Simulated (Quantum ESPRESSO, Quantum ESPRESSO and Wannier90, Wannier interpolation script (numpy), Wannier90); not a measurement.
## VN: spin Hall conductivity from Wannier functions

Wanted: a Wannier model of VN with spin–orbit coupling and its spin Hall conductivity.

Main program and level: Quantum ESPRESSO and Wannier90; PBE, plane waves, spinors with spin–orbit coupling; Wannier interpolation.

Most raw output is cut from this account.

### Step 1. The starting structure

It takes space group Fm-3m (No. 225, cubic). Conventional cell: a = 4.128 Å, b = 4.128 Å, c = 4.128 Å, α = 90.00°, β = 90.00°, γ = 90.00°. V has 6 N at 2.06 Å nearest. Nearest to N lie 6 V at 2.06 Å. Farther neighbours and most contacts between anions are not listed.

The cell is taken from the Crystallography Open Database. 

### Step 2. The state with spin–orbit coupling

Without spin–orbit coupling the spin Hall conductivity of a non-magnetic crystal vanishes, so the run uses two-component states. It also sets the energy scale for the windows of the Wannier step.

Input file scf.in:

```
&control
  calculation = 'scf', prefix = 'w', outdir = './tmp', pseudo_dir = './pseudo'
/
&system
  ibrav = 0, nat = 2, ntyp = 2
  ecutwfc = 71
  occupations = 'smearing', smearing = 'fd', degauss = 0.003675
  nbnd = 31
  noncolin = .true., lspinorb = .true.
/
&electrons
  conv_thr = 1e-09, mixing_beta = 0.4, mixing_mode = 'plain', electron_maxstep = 100
/
CELL_PARAMETERS angstrom
 0.00000000 2.06400000 2.06400000
 2.06400000 0.00000000 2.06400000
 2.06400000 2.06400000 0.00000000
ATOMIC_SPECIES
 V 1.0 V.upf
 N 1.0 N.upf
ATOMIC_POSITIONS crystal
 V 0.00000000 0.00000000 0.00000000
 N 0.50000000 0.50000000 0.50000000
K_POINTS automatic
 9 9 9 0 0 0
```

Launch:

```console
$ OMP_NUM_THREADS=1 mpirun -n 4 pw.x -nk 4 -in scf.in > scf.out
```

Elapsed: 12 s, on 4 MPI ranks of Arm Neoverse V1, shared host; 49 s of CPU time.

This step gave:

* Fermi energy: 18.42 eV

The run, held to time reversal, converged; its Fermi energy lies at 18.42 eV on this program's zero.

### Step 3. Reference path

A path that lies mostly off the mesh serves as the test of the interpolation.

Input file bands.in:

```
&control
  calculation = 'bands', prefix = 'w', outdir = './tmp', pseudo_dir = './pseudo', verbosity = 'low'
/
&system
  ibrav = 0, nat = 2, ntyp = 2
  ecutwfc = 71
  occupations = 'smearing', smearing = 'fd', degauss = 0.003675
  nbnd = 31
  noncolin = .true., lspinorb = .true.
/
&electrons
  conv_thr = 1e-09, mixing_beta = 0.4, mixing_mode = 'plain', electron_maxstep = 100, diago_full_acc = .true.
/
CELL_PARAMETERS angstrom
 0.00000000 2.06400000 2.06400000
 2.06400000 0.00000000 2.06400000
 2.06400000 2.06400000 0.00000000
ATOMIC_SPECIES
 V 1.0 V.upf
 N 1.0 N.upf
ATOMIC_POSITIONS crystal
 V 0.00000000 0.00000000 0.00000000
 N 0.50000000 0.50000000 0.50000000
K_POINTS crystal_b
6
 0.00000000 0.00000000 0.00000000 10
 0.50000000 0.00000000 0.50000000 10
 0.62500000 0.25000000 0.62500000 10
 0.37500000 0.37500000 0.75000000 10
 0.00000000 0.00000000 0.00000000 10
 0.50000000 0.50000000 0.50000000 10
```

Launch:

```console
$ OMP_NUM_THREADS=1 mpirun -n 4 pw.x -nk 4 -in bands.in > bands.out
```

Elapsed: 10 s, on 4 MPI ranks.

### Step 4. Non-self-consistent run

This interface needs every point of a uniform mesh, without symmetry, and many empty states for the outer window.

Input file nscf.in:

```
&control
  calculation = 'nscf', prefix = 'w', outdir = './tmp', pseudo_dir = './pseudo', verbosity = 'low'
/
&system
  ibrav = 0, nat = 2, ntyp = 2
  ecutwfc = 71
  occupations = 'smearing', smearing = 'fd', degauss = 0.003675
  nbnd = 40
  noncolin = .true., lspinorb = .true.
  nosym = .true., noinv = .true.
/
&electrons
  conv_thr = 1e-09, mixing_beta = 0.4, mixing_mode = 'plain', electron_maxstep = 100, diago_full_acc = .true.
/
CELL_PARAMETERS angstrom
 0.00000000 2.06400000 2.06400000
 2.06400000 0.00000000 2.06400000
 2.06400000 2.06400000 0.00000000
ATOMIC_SPECIES
 V 1.0 V.upf
 N 1.0 N.upf
ATOMIC_POSITIONS crystal
 V 0.00000000 0.00000000 0.00000000
 N 0.50000000 0.50000000 0.50000000
K_POINTS crystal
216
 0.0000000000 0.0000000000 0.0000000000 0.00462963
 0.0000000000 0.0000000000 0.1666666667 0.00462963
 0.0000000000 0.0000000000 0.3333333333 0.00462963
 ... (the rest of the uniform mesh)
```

Launch:

```console
$ OMP_NUM_THREADS=1 mpirun -n 4 pw.x -nk 4 -in nscf.in > nscf.out
```

Elapsed: 54 s, on 4 MPI ranks.

### Step 5. The interface to Wannier90

Overlaps between neighbouring points give spreads and the position operator; the spin matrices serve the spin current.

Input file pw2wan.in:

```
&inputpp
  outdir = './tmp', prefix = 'w', seedname = 'w'
  write_mmn = .true., write_amn = .true., write_spn = .true., spn_formatted = .true.
/
```

Launch:

```console
$ OMP_NUM_THREADS=1 mpirun -n 4 pw2wannier90.x -in pw2wan.in > pw2wannier90.out
```

Run time: 22 s. Hardware: 4 MPI ranks; 89 s of CPU time.

### Step 6. Wannier90

Wannier90 first disentangles the subspace, then fixes the gauge.

Input file w.win:

```
num_wann = 20
num_bands = 32
exclude_bands = 1-8
dis_win_max = 42.61
dis_froz_max = 21.42
dis_num_iter = 200
dis_conv_tol = 1e-7
dis_mix_ratio = 0.8
num_iter = 200
conv_tol = 1e-6
conv_window = 4
num_print_cycles = 50
guiding_centres = true
spinors = true
spn_formatted = true
write_u_matrices = true
begin projections
f=0.000000,0.000000,0.000000:s;d
f=0.500000,0.500000,0.500000:s;p
end projections
begin unit_cell_cart
ang
 0.00000000 2.06400000 2.06400000
 2.06400000 0.00000000 2.06400000
 2.06400000 2.06400000 0.00000000
end unit_cell_cart
begin atoms_frac
V 0.00000000 0.00000000 0.00000000
N 0.50000000 0.50000000 0.50000000
end atoms_frac
mp_grid = 6 6 6
begin kpoints
 0.0000000000 0.0000000000 0.0000000000
 0.0000000000 0.0000000000 0.1666666667
 0.0000000000 0.0000000000 0.3333333333
 ... (the rest of the uniform mesh)
end kpoints
```

Launch:

```console
$ OMP_NUM_THREADS=1 mpirun -n 4 wannier90.x w > wannier90.out
```

Numbers from this step:

```yaml
gauge_invariant_spread: 14.59 Å²
diagonal_spread: 1.21e-6 Å²
off_diagonal_spread: 2.508 Å²
total_spread: 17.09 Å²
```

### Step 7. Check of the interpolation

Before any sum the model is held against the path.

Input file w.win:

```
(the same file with)
geninterp = true
```

Launch:

```console
$ OMP_NUM_THREADS=1 postw90.x w > geninterp.out
```

Wannier model against the run's bands. The electronic bands at the labelled points (eV, zero at the Fermi level; # counts the bands kept):

```csv
point,#7,#8,#9,#10,#11,#12,#15,#16
Γ,-1.48,-1.48,-1.48,-1.48,-1.44,-1.44,-0.40,-0.40
halfway,-2.71,-2.71,0.07,0.07,1.01,1.01,2.90,2.90
X,-3.58,-3.58,0.57,0.57,1.25,1.25,2.73,2.73
halfway,-2.41,-2.41,1.17,1.17,1.29,1.29,2.77,2.77
U,-1.11,-1.11,0.91,0.91,1.35,1.35,2.90,2.90
halfway,0.13,0.13,0.23,0.23,1.30,1.30,3.34,3.34
K,-1.11,-1.11,0.91,0.91,1.35,1.35,2.90,2.90
halfway,-0.57,-0.57,0.49,0.49,0.57,0.57,4.36,4.36
Γ,-1.48,-1.48,-1.48,-1.48,-1.44,-1.44,-0.40,-0.40
halfway,-0.44,-0.44,-0.43,-0.43,0.04,0.04,2.91,2.91
L,0.65,0.65,0.65,0.65,1.51,1.51,5.03,5.03
```

The same for DFT:

```csv
point,#7,#8,#9,#10,#11,#12,#15,#16
Γ,-1.48,-1.48,-1.48,-1.48,-1.44,-1.44,-0.40,-0.40
X,-3.58,-3.58,0.57,0.57,1.25,1.25,2.73,2.73
U,-1.11,-1.11,0.91,0.91,1.35,1.35,2.86,2.86
K,-1.11,-1.11,0.91,0.91,1.35,1.35,2.86,2.86
Γ,-1.48,-1.48,-1.48,-1.48,-1.44,-1.44,-0.40,-0.40
L,0.65,0.65,0.65,0.65,1.51,1.51,5.03,5.03
```

Numbers from this step:

| Quantity | Value |
| --- | --- |
| miss along the path near the Fermi energy, r.m.s. | 0.0052 eV |
| miss along the path near the Fermi energy, largest | 0.0345 eV |

### Step 8. Berry-phase sums

The spin Berry curvature peaks sharply where spin–orbit coupling splits states near the Fermi energy, so the sum is repeated on finer meshes, and a temperature smooths the occupation step.

A script takes Wannier90's subspace and gauge as they are, with no iterations of its own, and reads the exact spin matrices. Pairs of states closer than 0.02 eV are damped in the spin and orbital sums (the key broadening serves the optics alone). Meshes are rounded to multiples of the Wannier mesh, and the results are averaged over the point group, which imposes its zeros and equalities. 

Input file berry.in:

```
seed = w
model = wannier90
reduce_mesh = true
fermi_energy = 18.41702
temperature = 300
threads = 4
electrons = 10
meshes = 42 42 42  90 90 90  132 132 132
outer_window = 0.35 42.61
frozen_window = 0.35 21.42
broadening = 0.05
```

Launch:

```console
$ python berry.py berry.in
```

The job ended after 42 s (4 threads; peak memory 0.35 GiB).

Counting electrons on the dense mesh moves the Fermi energy by +59 meV from the typed one; the mesh and smearing of the self-consistent run and the miss of the model all enter. All sums of the script use the moved value.

The model follows the run's bands within 1.5 eV of the Fermi energy to 5.2 meV r.m.s. and 34 meV at worst, inside the 50 and 400 meV that were set as limits.

On the meshes from coarse to fine the spin Hall component z:xy at 300 K reads -53, -44 and -48 (hbar/e) S/cm. The last step changes it by about 7 %.

T = 300 K, mesh [132, 132, 132]. Spin Hall conductivity, z:xy = x:yz = y:zx against shift of the Fermi energy, zero at the neutral filling:

shift of the Fermi energy (eV), spin Hall conductivity, z:xy = x:yz = y:zx ((hbar/e) S/cm) and a bar from the least value:
```
    -1.50         12 ############################
    -1.40         23 #############################
    -1.35         17 ############################
    -1.25          4 ##########################
    -1.20         -3 ##########################
    -1.10        -15 ########################
    -1.00        -24 #######################
    -0.95        -27 ######################
    -0.85        -33 #####################
    -0.75        -37 #####################
    -0.70        -39 #####################
    -0.60        -41 ####################
    -0.55        -43 ####################
    -0.45        -45 ####################
    -0.35        -50 ###################
    -0.30        -53 ###################
    -0.20        -53 ###################
    -0.10        -52 ###################
    -0.05        -49 ###################
     0.00        -48 ###################
     0.05        -47 ###################
     0.10        -48 ###################
     0.20        -80 ###############
     0.30        -87 ##############
     0.35        -98 ############
     0.45       -104 ###########
     0.55        -87 ##############
     0.60        -80 ###############
     0.70        -95 #############
     0.75       -106 ###########
     0.85       -111 ##########
     0.95        -95 #############
     1.00        -82 ###############
     1.10         29 ##############################
     1.20          2 ##########################
     1.25        -86 ##############
     1.35       -187 
     1.40       -115 ##########
     1.50        -44 ####################
```

Lorentzian half width 0.05 eV; sound only where both levels lie in the frozen window. The interband conductivity, Re xx = Re yy = Re zz by photon energy:

photon energy (eV), interband conductivity, Re xx = Re yy = Re zz (S/cm) and a bar from the least value:
```
    0.000        980 
    0.200       2324 #####
    0.400       4744 #############
    0.600       4318 ############
    0.800       3811 ##########
    1.000       4211 ###########
    1.200       4757 #############
    1.400       3544 #########
    1.600       2492 #####
    1.800       1939 ###
    2.000       1647 ##
    2.200       1699 ###
    2.400       2127 ####
    2.600       2396 #####
    2.800       2620 ######
    3.000       2800 ######
    3.200       2887 #######
    3.400       2851 #######
    3.600       2685 ######
    3.800       2467 #####
    4.000       2565 ######
    4.200       3361 ########
    4.400       3731 ##########
    4.600       4049 ###########
    4.800       4446 ############
    5.000       5069 ##############
    5.200       5544 ################
    5.400       5834 #################
    5.600       6412 ###################
    5.800       7850 ########################
    6.000       9572 ##############################
```

### Step 9. Spin Hall conductivity by postw90

postw90 gives one component by its own formula, as a check of size and sign.

Input file w.win:

```
(the same file with)
berry = true
berry_task = shc
shc_method = qiao
berry_kmesh = 24 24 24
shc_alpha = 1
shc_beta = 2
shc_gamma = 3
kubo_adpt_smr = false
kubo_smr_fixed_en_width = 0.05
fermi_energy_min = 17.4170
fermi_energy_max = 19.4170
fermi_energy_step = 0.1
```

Launch:

```console
$ OMP_NUM_THREADS=1 mpirun -n 4 postw90.x w > shc.out
```

T = 0 K, mesh [24, 24, 24]. Spin Hall conductivity, z:xy against shift of the Fermi energy, zero at the Fermi energy typed for the model:

```csv
shift of the Fermi energy (eV),"spin Hall conductivity, z:xy ((hbar/e) S/cm)"
-1.000,-23.1
-0.900,-20.6
-0.800,-35.4
-0.700,-30.8
-0.600,-41
-0.500,-37.2
-0.400,-34
-0.300,-35.5
-0.200,-581
-0.100,-31.8
0.000,-33.4
0.100,-41.1
0.200,-27.2
0.300,-44.1
0.400,-72.3
0.500,-83.5
0.600,-80.6
0.700,-98.9
0.800,-90.9
0.900,-121
1.000,-61.8
```

The scan is centred on the Fermi energy typed for the model. At zero temperature and on this coarse mesh it is a rough check: at zero shift it gives -33.4, and the dense sum at 300 K gave -47.7 for this component, at a Fermi energy moved by +59 meV. The two also damp close pairs of states differently (0.05 and 0.02 eV), which matters where spin–orbit splittings are that small.

### Step 10. Size in conductance quanta

The volume an atom is 8.79 Å³, and its cube root, d = 2.06 Å, serves as a length scale. One conductance quantum over that length gives (e²/h)/d = 3.874×10⁻⁵ S / 2.06×10⁻⁸ cm = 1881 S/cm. The computed -48 (ħ/e) × S/cm is -0.03 of that. For a sample with a resistivity of 50 μΩ cm (σ = 2×10⁴ S/cm, a value assumed for the example) the spin Hall angle, θ = (2e/ħ) σ_s/σ, would be 2 × -48/20000 = -0.48 %; authors who leave out the factor 2 quote half of that.

### Step 11. Outcome

```yaml
spin_hall_conductivity_z_xy_spin_current_field_at_300_k: -48 (hbar/e) S/cm
wannier_functions: 20, miss along the path 5.2 meV r.m.s. near the Fermi energy
```

**Reading.** The spin Hall conductivity z:xy is -48 (hbar/e) S/cm, a small value. Within ±1.0 eV this spin Hall component is largest in size, about -112, with the Fermi energy shifted by 0.80 eV; away from zero shift the mesh wasn't checked. Only the intrinsic part is computed; wherever there are carriers, scattering adds side-jump and skew parts of either sign.

[Logs and program files are shortened in this print: banners, set-up blocks, solver, clock and traceback lines can be left out without a mark of their own.]

[Logs are printed without paths, hosts, clocks, repeated set-up lines and the standing remarks that a program may print on its own settings, such as how far it seeks lower states.]

[Hosts, paths, dates, database ids (printed as entryN), source tags and the programs' standing remarks are cut or masked in the printed files.]

[Where a cell is said to come from a database of computed structures, the database is the Materials Project.]

[Lattice constants of own cells that a recipe calls measured were typed without a cited source.]

[This study's Quantum ESPRESSO runs used version 7.5.]
